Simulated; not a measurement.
# The CdS/CdSe superlattice along [001]: levels across the interface, part 3 of 3

Aim: core levels and layer-resolved states across the CdS/CdSe superlattice along [001]. Spin–orbit coupling is left out of the bands throughout.

DFT, LDA, plane-wave PAW, default files, scalar-relativistic.

So far: Starting point; Relaxation; Bands by layer.

## (3) Bands by layer (continued)

Sums over each group's atoms; left-over states aren't shared out by site. Site centres, by row:

| group | element | shell | occupied states | centre of occupied part (eV) | centre up to the window's top (eV) |
| --- | --- | --- | --- | --- | --- |
| CdS middle | S | 3s | 1.867 | -11.55 | -10.69 |
| CdS middle | S | 3p | 5.156 | -2.806 | -2.076 |
| CdS middle | Cd | 5s | 0.7785 | -6.286 | -0.5193 |
| CdS middle | Cd | 4d | 9.973 | -7.642 | -7.629 |
| CdSe middle | Se | 4s | 1.897 | -11.76 | -11.07 |
| CdSe middle | Se | 4p | 5.099 | -2.457 | -1.715 |
| CdSe middle | Cd | 5s | 0.8069 | -5.696 | -0.4169 |
| CdSe middle | Cd | 4d | 9.976 | -7.627 | -7.614 |
| other atoms | Cd | 5s | 4.755 | -5.986 | -0.4693 |
| other atoms | Cd | 4d | 59.85 | -7.635 | -7.622 |
| other atoms | S | 3s | 5.605 | -11.55 | -10.69 |
| other atoms | S | 3p | 15.46 | -2.806 | -2.073 |
| other atoms | Se | 4s | 5.688 | -11.76 | -11.07 |
| other atoms | Se | 4p | 15.31 | -2.455 | -1.718 |

Recipe: projected DOS times atomic cross section and asymmetry factor (linear light, 10° from the polarisation), occupied states only, Fermi edge at 20 K, a Lorentzian width of 0.2 eV growing by 0 eV per eV of binding energy, and a resolution of 0.45 eV. Curves are cut 10 eV under the photon energy, above any shell that the free atom's threshold puts out of reach, or at the lower edge of the window: 11.2 eV at 21.2 eV, 14.7 eV at 150 eV, 14.7 eV at 1486.7 eV, 14.7 eV at 5414.7 eV and 14.7 eV at 5950 eV. A star in tables and legends marks shells that hold the states left over by the projection (1.1 % of the filled ones), a stand-in for orbitals that the files don't project on. Matrix elements of the solid and inelastic losses aren't modelled, nor non-dipole terms, which matter above 3 keV.

How the area divides among the shells (%):

```csv
shell,21.2 eV,150 eV,1486.7 eV,5414.7 eV,5950 eV
Cd 5s,0.0,2.7,1.2,5.2,5.8
Cd 4d,27.7,16.3,82.2,59.6,56.8
S 3s,0.0,17.1,3.8,8.4,8.9
S 3p,25.2,43.4,1.9,1.0,0.9
Se 4s,0.0,10.4,4.3,15.9,17.5
Se 4p,46.8,10.0,6.4,9.6,9.8
```

Regions along c: CdS middle from 2.8 to 7.1 Å, CdSe middle from 14.5 to 19.0 Å.

The largest force component on a free atom is 0.008 eV/Å, so the atoms are at rest for these settings too.

## (4) An end member: CdS

System of this step: CdS. The structure is tetragonal, space group I-4m2 (No. 119). The conventional cell has a = 4.125 Å, b = 4.125 Å, c = 5.633 Å, α = 90.00°, β = 90.00°, γ = 90.00°. Cd has 4 S at 2.50 Å nearest. Nearest to S lie 4 Cd at 2.50 Å. Farther neighbours and most contacts between anions are not listed.

The pure end member fixes one end of the scale.

Input file input.yaml:

```yaml
crystal:
  lattice:
    - [4.1245538547, 0.0, 0.0]
    - [0.0, 4.1245538547, 0.0]
    - [0.0, 0.0, 5.6328989752]
  atoms:
    - { symbol: Cd, position: [0.0, 0.0, 0.0] }
    - { symbol: S, position: [0.5, 0.0, 0.25] }
    - { symbol: Cd, position: [0.5, 0.5, 0.5] }
    - { symbol: S, position: [0.0, 0.5, 0.75] }
kpoints:
  mp_grid: { grid: [8, 8, 6] }
scf:
  occupations: { method: fermi_dirac, width: 0.02 }
  n_extra_bands: 8
hamiltonian:
  xc: lda
  pseudopotentials: { kind: paw }
output:
  forces: true
  stress: true
  write_potential: true
  volumetric_format: []
  dos:
    projected: true
    de: 0.05
    e_range: [-30, 12]
    nscf_kmesh: { grid: [12, 12, 8] }
```

Started as:

```bash
dft run input.yaml --threads 3 --pin off --max-ram 8192MiB --backend cpu --events-out ev --progress --plain --runs-dir out
```

Numbers of over 12 decimals in the logs are rounded to 6 here.

Log:

```text
[...]
Crystal: 4 atoms, lattice volume = 95.827 Å³
Basis set: ecut = 420 eV, 1891 PW (Γ)
Bands: 34, of which v1, the nominal top of the filled ones, is band 26 counted from 1 (25 counted from 0)
Symmetry: 16 space group operations
[...]
k-points: 60 of 384 (time reversal used)
[...]
SCF iter   1: F=—  HF=-17977.306105 eV  |F-HF|=—  |Δ(HF+E_count)|=         —  Δρ=8.42e-3  dr2=6.50e-2  ethr=1.77e-3  ⟨swp⟩=6.3  Hψ=8568  notcnv=0
[...]
SCF iter   7: F=-17977.284855 eV  HF=-17977.284855 eV  |F-HF|=1.46e-9  |Δ(HF+E_count)|=   9.79e-8  Δρ=2.31e-6  dr2=4.56e-9  ethr=1.92e-10  ⟨swp⟩=11.7  Hψ=12617  notcnv=0
SCF 1 converged in 7 iterations: F = -17977.284855 eV  dr2 = 4.56e-9
[...]
SCF converged after 7 iterations
Free energy (F): -17977.284855 eV
[...]
Internal energy: -17977.284855 eV  (E = F + TS)
E sigma→0 (E₀):  -17977.284855 eV
Fermi energy:    7.635098 eV
[...]
--- Stress (GPa, compression-positive) ---
       -0.576156       0.000000      -0.000000
        0.000000      -0.576156      -0.000000
        0.000000      -0.000000       0.095434
  P = ⅓ Tr σ = -0.3523 GPa (-3.523 kbar)
--- Band table (eV; the first three rows and the last of 60) ---
  k-point 0: bands = [... 22 lower, 4.9941, 7.0971, 7.0971, 7.2012, 8.0687, 10.3053, 11.1150, 13.4633, ... 4 higher]
  k-point 1: bands = [... 22 lower, 5.1175, 6.5304, 6.9258, 6.9258, 8.8076, 10.4203, 11.1775, 13.0887, ... 4 higher]
  k-point 2: bands = [... 22 lower, 5.4616, 5.6338, 6.4915, 6.4915, 9.8384, 10.7116, 11.2837, 12.3121, ... 4 higher]
  k-point 59: bands = [... 22 lower, 4.6236, 4.6236, 4.7938, 4.7938, 12.4644, 12.4644, 12.6238, 12.6238, ... 4 higher]
```

Wall time 17 s (3 threads of Intel Xeon at 2.80GHz (Skylake/Cascade Lake), shared host); peak memory 0.52 GiB; 34 s of CPU time.

This step gave:

```
free energy                                    : -17977.2849 eV
Fermi energy                                   : 7.635 eV
symmetry operations                            : 16
pressure                                       : -0.3523 GPa
gap on the k-mesh                              : 0.8675 eV
share of occupied states in no projected shell : 0.0115 of the occupied states in the window
```

This run's widths, added to any smearing of the DOS itself: Gaussian 0.35 eV, Lorentzian 0.2 eV plus 0.03 an eV of depth. Table of intensity by binding energy, zero at the valence-band maximum; values in % of the maximum within 13 eV:

| binding energy (eV) | 21.2 eV | 60 eV | 1486.7 eV | 5414.7 eV | 9251.7 eV |
| --- | --- | --- | --- | --- | --- |
| -1.0 | 0.455 | 0.180 | 0.194 | 0.204 | 0.227 |
| -0.5 | 0.740 | 0.246 | 0.266 | 0.276 | 0.306 |
| 0.0 | 2.38 | 0.577 | 0.634 | 0.622 | 0.669 |
| 0.5 | 9.27 | 1.90 | 2.11 | 2.01 | 2.14 |
| 1.0 | 17.8 | 3.42 | 3.85 | 3.70 | 4.00 |
| 1.5 | 19.7 | 3.70 | 4.22 | 4.17 | 4.67 |
| 2.0 | 18.2 | 3.41 | 3.94 | 4.05 | 4.72 |
| 2.5 | 13.6 | 2.71 | 3.18 | 3.47 | 4.26 |
| 3.0 | 6.24 | 1.63 | 1.98 | 2.52 | 3.45 |
| 3.5 | 5.71 | 1.72 | 2.16 | 3.12 | 4.65 |
| 4.0 | 9.82 | 2.52 | 3.34 | 5.38 | 8.72 |
| 4.5 | 8.09 | 2.16 | 2.78 | 4.36 | 6.99 |
| 5.0 | 2.81 | 1.62 | 1.75 | 2.06 | 2.55 |
| 5.5 | 2.69 | 2.29 | 2.35 | 2.48 | 2.67 |
| 6.0 | 4.42 | 4.22 | 4.28 | 4.40 | 4.56 |
| 6.5 | 12.2 | 12.2 | 12.4 | 12.7 | 13.0 |
| 7.0 | 42.4 | 42.9 | 43.2 | 44.0 | 44.9 |
| 7.5 | 97.1 | 97.4 | 97.4 | 97.5 | 97.5 |
| 8.0 | 56.0 | 55.0 | 55.1 | 55.0 | 55.0 |
| 8.5 | 11.6 | 11.5 | 11.5 | 11.6 | 11.7 |
| 9.0 | 4.41 | 4.36 | 4.42 | 4.53 | 4.65 |
| 9.5 | 2.35 | 2.35 | 2.43 | 2.58 | 2.74 |
| 10.0 | 1.48 | 1.51 | 1.63 | 1.84 | 2.08 |
| 10.5 | 1.02 | 1.11 | 1.31 | 1.67 | 2.06 |
| 11.0 | 0.745 | 0.984 | 1.38 | 2.11 | 2.92 |
| 11.5 | - | 1.38 | 2.58 | 4.79 | 7.20 |
| 12.0 | - | 3.50 | 7.98 | 16.2 | 25.2 |
| 12.5 | - | 2.33 | 5.53 | 11.6 | 18.3 |
| 13.0 | - | 0.798 | 1.65 | 3.25 | 5.05 |
| 13.5 | - | 0.437 | 0.754 | 1.35 | 2.01 |
| 14.0 | - | 0.308 | 0.473 | 0.782 | 1.12 |

From the valence-band maximum. Planar mean, electrostatic potential against z:

| z (Å) | planar mean, electrostatic potential (eV) |
| --- | --- |
| 0.00 | -1.81 |
| 0.14 | -1.70 |
| 0.28 | -1.44 |
| 0.42 | -1.14 |
| 0.56 | -0.948 |
| 0.70 | -1.02 |
| 0.84 | -1.30 |
| 0.99 | -1.57 |
| 1.13 | -1.76 |
| 1.27 | -1.87 |
| 1.55 | -1.87 |
| 1.69 | -1.76 |
| 1.83 | -1.57 |
| 1.97 | -1.30 |
| 2.11 | -1.02 |
| 2.25 | -0.948 |
| 2.39 | -1.14 |
| 2.53 | -1.44 |
| 2.68 | -1.70 |
| 2.82 | -1.81 |
| 2.96 | -1.70 |
| 3.10 | -1.44 |
| 3.24 | -1.14 |
| 3.38 | -0.948 |
| 3.52 | -1.02 |
| 3.66 | -1.30 |
| 3.80 | -1.57 |
| 3.94 | -1.76 |
| 4.22 | -1.90 |
| 4.37 | -1.87 |
| 4.51 | -1.76 |
| 4.65 | -1.57 |
| 4.79 | -1.30 |
| 4.93 | -1.02 |
| 5.07 | -0.948 |
| 5.21 | -1.14 |
| 5.35 | -1.44 |
| 5.49 | -1.70 |

The spectra weight each projected shell by its atomic cross section (Dirac–Hartree–Slater) and angular factor, for unpolarised light with the analyser at 45° from the beam. Broadening, on top of any smearing of the DOS itself: a Gaussian of 0.35 eV and a Lorentzian of 0.2 eV plus 0.03 times the binding energy (full widths), Fermi edge at 300 K. Curves are cut 10 eV under the photon energy, above any shell that the free atom's threshold puts out of reach, or at the lower edge of the window: 11.1 eV at 21.2 eV, 14.2 eV at 60 eV, 14.2 eV at 1486.7 eV, 14.2 eV at 5414.7 eV and 14.2 eV at 9251.7 eV. Dipole terms alone, which is rough above 3 keV; no background, satellites or final-state effects.

How the area divides among the shells (%):

| shell | 21.2 eV | 60 eV | 1486.7 eV | 5414.7 eV | 9251.7 eV |
| --- | --- | --- | --- | --- | --- |
| Cd 5s | 0.0 | 0.1 | 0.9 | 3.7 | 7.4 |
| Cd 4d | 69.0 | 94.4 | 88.7 | 80.4 | 71.6 |
| S 3s | 0.0 | 1.4 | 5.7 | 12.2 | 17.6 |
| S 3p | 30.8 | 4.1 | 4.7 | 3.4 | 3.1 |

Cross sections used, in Mb an electron:

| shell | 21.2 eV | 60 eV | 1486.7 eV | 5414.7 eV | 9251.7 eV |
| --- | --- | --- | --- | --- | --- |
| Cd 5s | 0.0084 | 0.029 | 3.6e-4 | 3.2e-5 | 1.0e-5 |
| Cd 4d | 0.96 | 2.1 | 0.0026 | 4.5e-5 | 6.4e-6 |
| S 3s | - | 0.19 | 9.8e-4 | 4.3e-5 | 1.0e-5 |
| S 3p | 1.1 | 0.18 | 2.5e-4 | 3.5e-6 | 5.0e-7 |

## (5) An end member: CdSe

System of this step: CdSe. Symmetry: I-4m2, No. 119, tetragonal system. The conventional cell has a = 4.125 Å, b = 4.125 Å, c = 6.261 Å, α = 90.00°, β = 90.00°, γ = 90.00°. Nearest to Cd lie 4 Se at 2.59 Å. Nearest to Se lie 4 Cd at 2.59 Å. Farther neighbours and most contacts between anions are not listed.

The pure end member fixes one end of the scale.

input.yaml, the sections that differ from step 4:

```yaml
crystal:
  lattice:
    - [4.1245538547, 0.0, 0.0]
    - [0.0, 4.1245538547, 0.0]
    - [0.0, 0.0, 6.2609457482]
  atoms:
    - { symbol: Cd, position: [0.0, 0.0, 0.0] }
    - { symbol: Se, position: [0.5, 0.0, 0.25] }
    - { symbol: Cd, position: [0.5, 0.5, 0.5] }
    - { symbol: Se, position: [0.0, 0.5, 0.75] }
# kpoints, scf, hamiltonian, output: as in step 4
```

Log:

```text
[...]
Crystal: 4 atoms, lattice volume = 106.511 Å³
Basis set: ecut = 420 eV, 2077 PW (Γ)
Bands: 44, of which v1, the nominal top of the filled ones, is band 36 counted from 1 (35 counted from 0)
Symmetry: 16 space group operations
[...]
k-points: 60 of 384 (time reversal used)
[...]
SCF iter   1: F=—  HF=-27004.459626 eV  |F-HF|=—  |Δ(HF+E_count)|=         —  Δρ=7.21e-3  dr2=4.14e-2  ethr=1.77e-3  ⟨swp⟩=6.4  Hψ=9775  notcnv=0
[...]
SCF iter   7: F=-27004.446643 eV  HF=-27004.446643 eV  |F-HF|=1.47e-8  |Δ(HF+E_count)|=   2.93e-7  Δρ=3.72e-6  dr2=1.71e-8  ethr=1.39e-10  ⟨swp⟩=12.2  Hψ=17418  notcnv=0
SCF 1 converged in 7 iterations: F = -27004.446643 eV  dr2 = 1.71e-8
  Residual-converged pass: ⟨swp⟩=1.0  Hψ=2880  notcnv=0  max |occ|·‖R‖ = 7.0e-9 eV (tolerance 1.0e-8 eV)  dr2=1.71e-8  dr2_onsite=6.59e-10  max |Δocc| = 1.2e-13
[...]
SCF converged after 7 iterations
Free energy (F): -27004.446643 eV
[...]
Internal energy: -27004.446643 eV  (E = F + TS)
E sigma→0 (E₀):  -27004.446643 eV
Entropy (-TS):   -0.000001 eV (-0.000 meV/atom)
Fermi energy:    8.234925 eV
[...]
--- Stress (GPa, compression-positive) ---
        1.419291       0.000000      -0.000000
        0.000000       1.419291       0.000000
        0.000000       0.000000      -0.058460
  P = ⅓ Tr σ = 0.9267 GPa (9.267 kbar)
--- Band table (eV; the first three rows and the last of 60) ---
  k-point 0: bands = [... 32 lower, 6.1209, 7.7825, 8.0551, 8.0551, 8.3955, 11.0102, 12.0401, 13.8076, ... 4 higher]
  k-point 1: bands = [... 32 lower, 6.2264, 6.9728, 7.8837, 7.8837, 9.2361, 11.0870, 12.0688, 13.4878, ... 4 higher]
  k-point 2: bands = [... 32 lower, 6.5251, 6.5251, 7.4636, 7.4636, 10.2798, 11.2491, 12.1133, 12.8483, ... 4 higher]
  k-point 59: bands = [... 32 lower, 5.4563, 5.4563, 5.5146, 5.5146, 12.8188, 12.8188, 12.8189, 12.8189, ... 4 higher]
```

Wall time 30 s (3 threads); peak memory 0.63 GiB.

This step gave:

| Property | Result |
| --- | --- |
| free energy | -27004.4466 eV |
| Fermi energy | 8.235 eV |
| pressure | 0.9267 GPa |
| gap on the k-mesh | 0.3405 eV |
| share of occupied states in no projected shell | 0.0112 of the occupied states in the window |

This run's widths, added to any smearing of the DOS itself: Gaussian 0.45 eV, Lorentzian 0.1 eV plus 0.05 an eV of depth. Table of intensity by binding energy, zero at the valence-band maximum; values in % of the maximum within 13 eV:

```
binding energy (eV)  21.2 eV  100 eV  1486.7 eV  5414.7 eV
                 -1    0.672   0.246      0.228      0.332
                  0     4.67    1.03      0.926       1.56
                  1     38.9    7.37       6.57       11.8
                  2     43.2    8.26       7.29       13.5
                  3     15.5    3.71       3.22       6.16
                  4     18.0    5.18       4.35       9.33
                  5     7.18    2.70       2.42       4.09
                  6     3.81    3.36       3.30       3.60
                  7     19.5    20.1       19.9       20.7
                  8     95.9    95.3       95.3       95.2
                  9     9.31    9.26       9.19       9.49
                 10     2.40    2.64       2.51       3.06
                 11     1.12    1.90       1.57       2.95
                 12        -    5.62       3.65       11.8
                 13        -    9.30       5.77       20.4
                 14        -    1.49       1.01       3.01
```

From the valence-band maximum. The planar mean, electrostatic potential by z:

z (Å), planar mean, electrostatic potential (eV) and a bar from the least value:
```
     0.00      -2.16 
     0.28      -1.74 #######
     0.42      -1.35 ##############
     0.70      -0.89 ######################
     0.83      -0.88 ######################
     1.11      -0.64 ##########################
     1.25      -0.54 ############################
     1.53      -0.42 ##############################
     1.67      -0.44 ##############################
     1.95      -0.59 ###########################
     2.09      -0.70 #########################
     2.37      -0.89 ######################
     2.50      -0.93 #####################
     2.78      -1.55 ###########
     2.92      -1.91 ####
     3.20      -2.13 #
     3.34      -1.91 ####
     3.62      -1.16 #################
     3.76      -0.93 #####################
     4.03      -0.84 #######################
     4.17      -0.70 #########################
     4.45      -0.50 #############################
     4.59      -0.44 ##############################
     4.87      -0.46 #############################
     5.01      -0.54 ############################
     5.29      -0.78 ########################
     5.43      -0.88 ######################
     5.70      -1.01 ####################
     5.84      -1.35 ##############
     6.12      -2.05 ##
```

Recipe: projected DOS times atomic cross section and asymmetry factor (unpolarised light, 54.7° from the beam), occupied states only, Fermi edge at 77 K, a Lorentzian width of 0.1 eV growing by 0.05 eV per eV of binding energy, and a resolution of 0.45 eV. Curves are cut 10 eV under the photon energy, above any shell that the free atom's threshold puts out of reach, or at the lower edge of the window: 11.2 eV at 21.2 eV, 14.6 eV at 100 eV, 14.6 eV at 1486.7 eV and 14.6 eV at 5414.7 eV. Matrix elements of the solid and inelastic losses aren't modelled, nor non-dipole terms, which matter above 3 keV.

How the area divides among the shells (%):

| shell | 21.2 eV | 100 eV | 1486.7 eV | 5414.7 eV |
| --- | --- | --- | --- | --- |
| Cd 5s | 0.0 | 1.4 | 0.9 | 3.4 |
| Cd 4d | 47.5 | 75.7 | 81.3 | 59.6 |
| Se 4s | 0.0 | 10.8 | 6.5 | 20.2 |
| Se 4p | 52.3 | 12.1 | 11.2 | 16.6 |

Cross sections used, in Mb an electron:

```
shell  21.2 eV  100 eV  1486.7 eV  5414.7 eV
Cd 5s   0.0084   0.020     3.6e-4     3.2e-5
Cd 4d     0.96   0.086     0.0026     4.5e-5
Se 4s        -   0.065     0.0011     8.1e-5
Se 4p      2.0   0.027     6.9e-4     2.4e-5
```

## (6) What came out

```json
{
 "valence top of CdSe above that of CdS": "+0.37 eV (mean potential over one period in the middle of each side, tied to the strained bulks)",
 "gaps of the strained bulks": "CdS 0.87 eV, CdSe 0.34 eV"
}
```

The valence top of CdSe above that of CdS comes to +0.37 eV. Step by step: the mean potential in the middle of the CdS side and of the CdSe side, each less its bulk's mean potential counted from that bulk's valence top, puts the two valence tops at -0.25 and +0.12 eV on the superlattice's scale. A full set of core levels wasn't obtained in this session. At 21.2 eV the valence spectrum has its highest listed peaks within 10.8 eV at 1.7 eV (Se 4p), 4.3 eV (Se 4p) and 7.8 eV (Cd 4d). At 1486.7 eV the valence spectrum has its highest listed peak within 13 eV at 7.8 eV (Cd 4d). The shell named is the one with most of the intensity, cross sections included, not always the one with most states there. In the main run, from 1486.7 eV towards hard X-rays the Se 4s share grows by 13 points, as its cross section falls more slowly with photon energy than those of the shells it gains on. Semilocal functionals put filled localised shells such as Cd 4d too near the top of the filled states. Spin–orbit coupling is left out, which matters for the heavy atoms here. The offset carries the semilocal error of both valence tops and lacks spin–orbit coupling, and each side is only a few planes thick. Semilocal gaps are too small as a rule.

[Logs are printed without paths, hosts, clocks, repeated set-up lines and the standing remarks that a program may print on its own settings, such as how far it seeks lower states.]

[Hosts, paths, dates, database ids (printed as entryN), source tags and the programs' standing remarks are cut or masked in the printed files.]

[Maps of the electrostatic potential energy from the program leave out the sawtooth potential of an applied field or a dipole correction, so their vacuum need not be flat; work functions include it.]
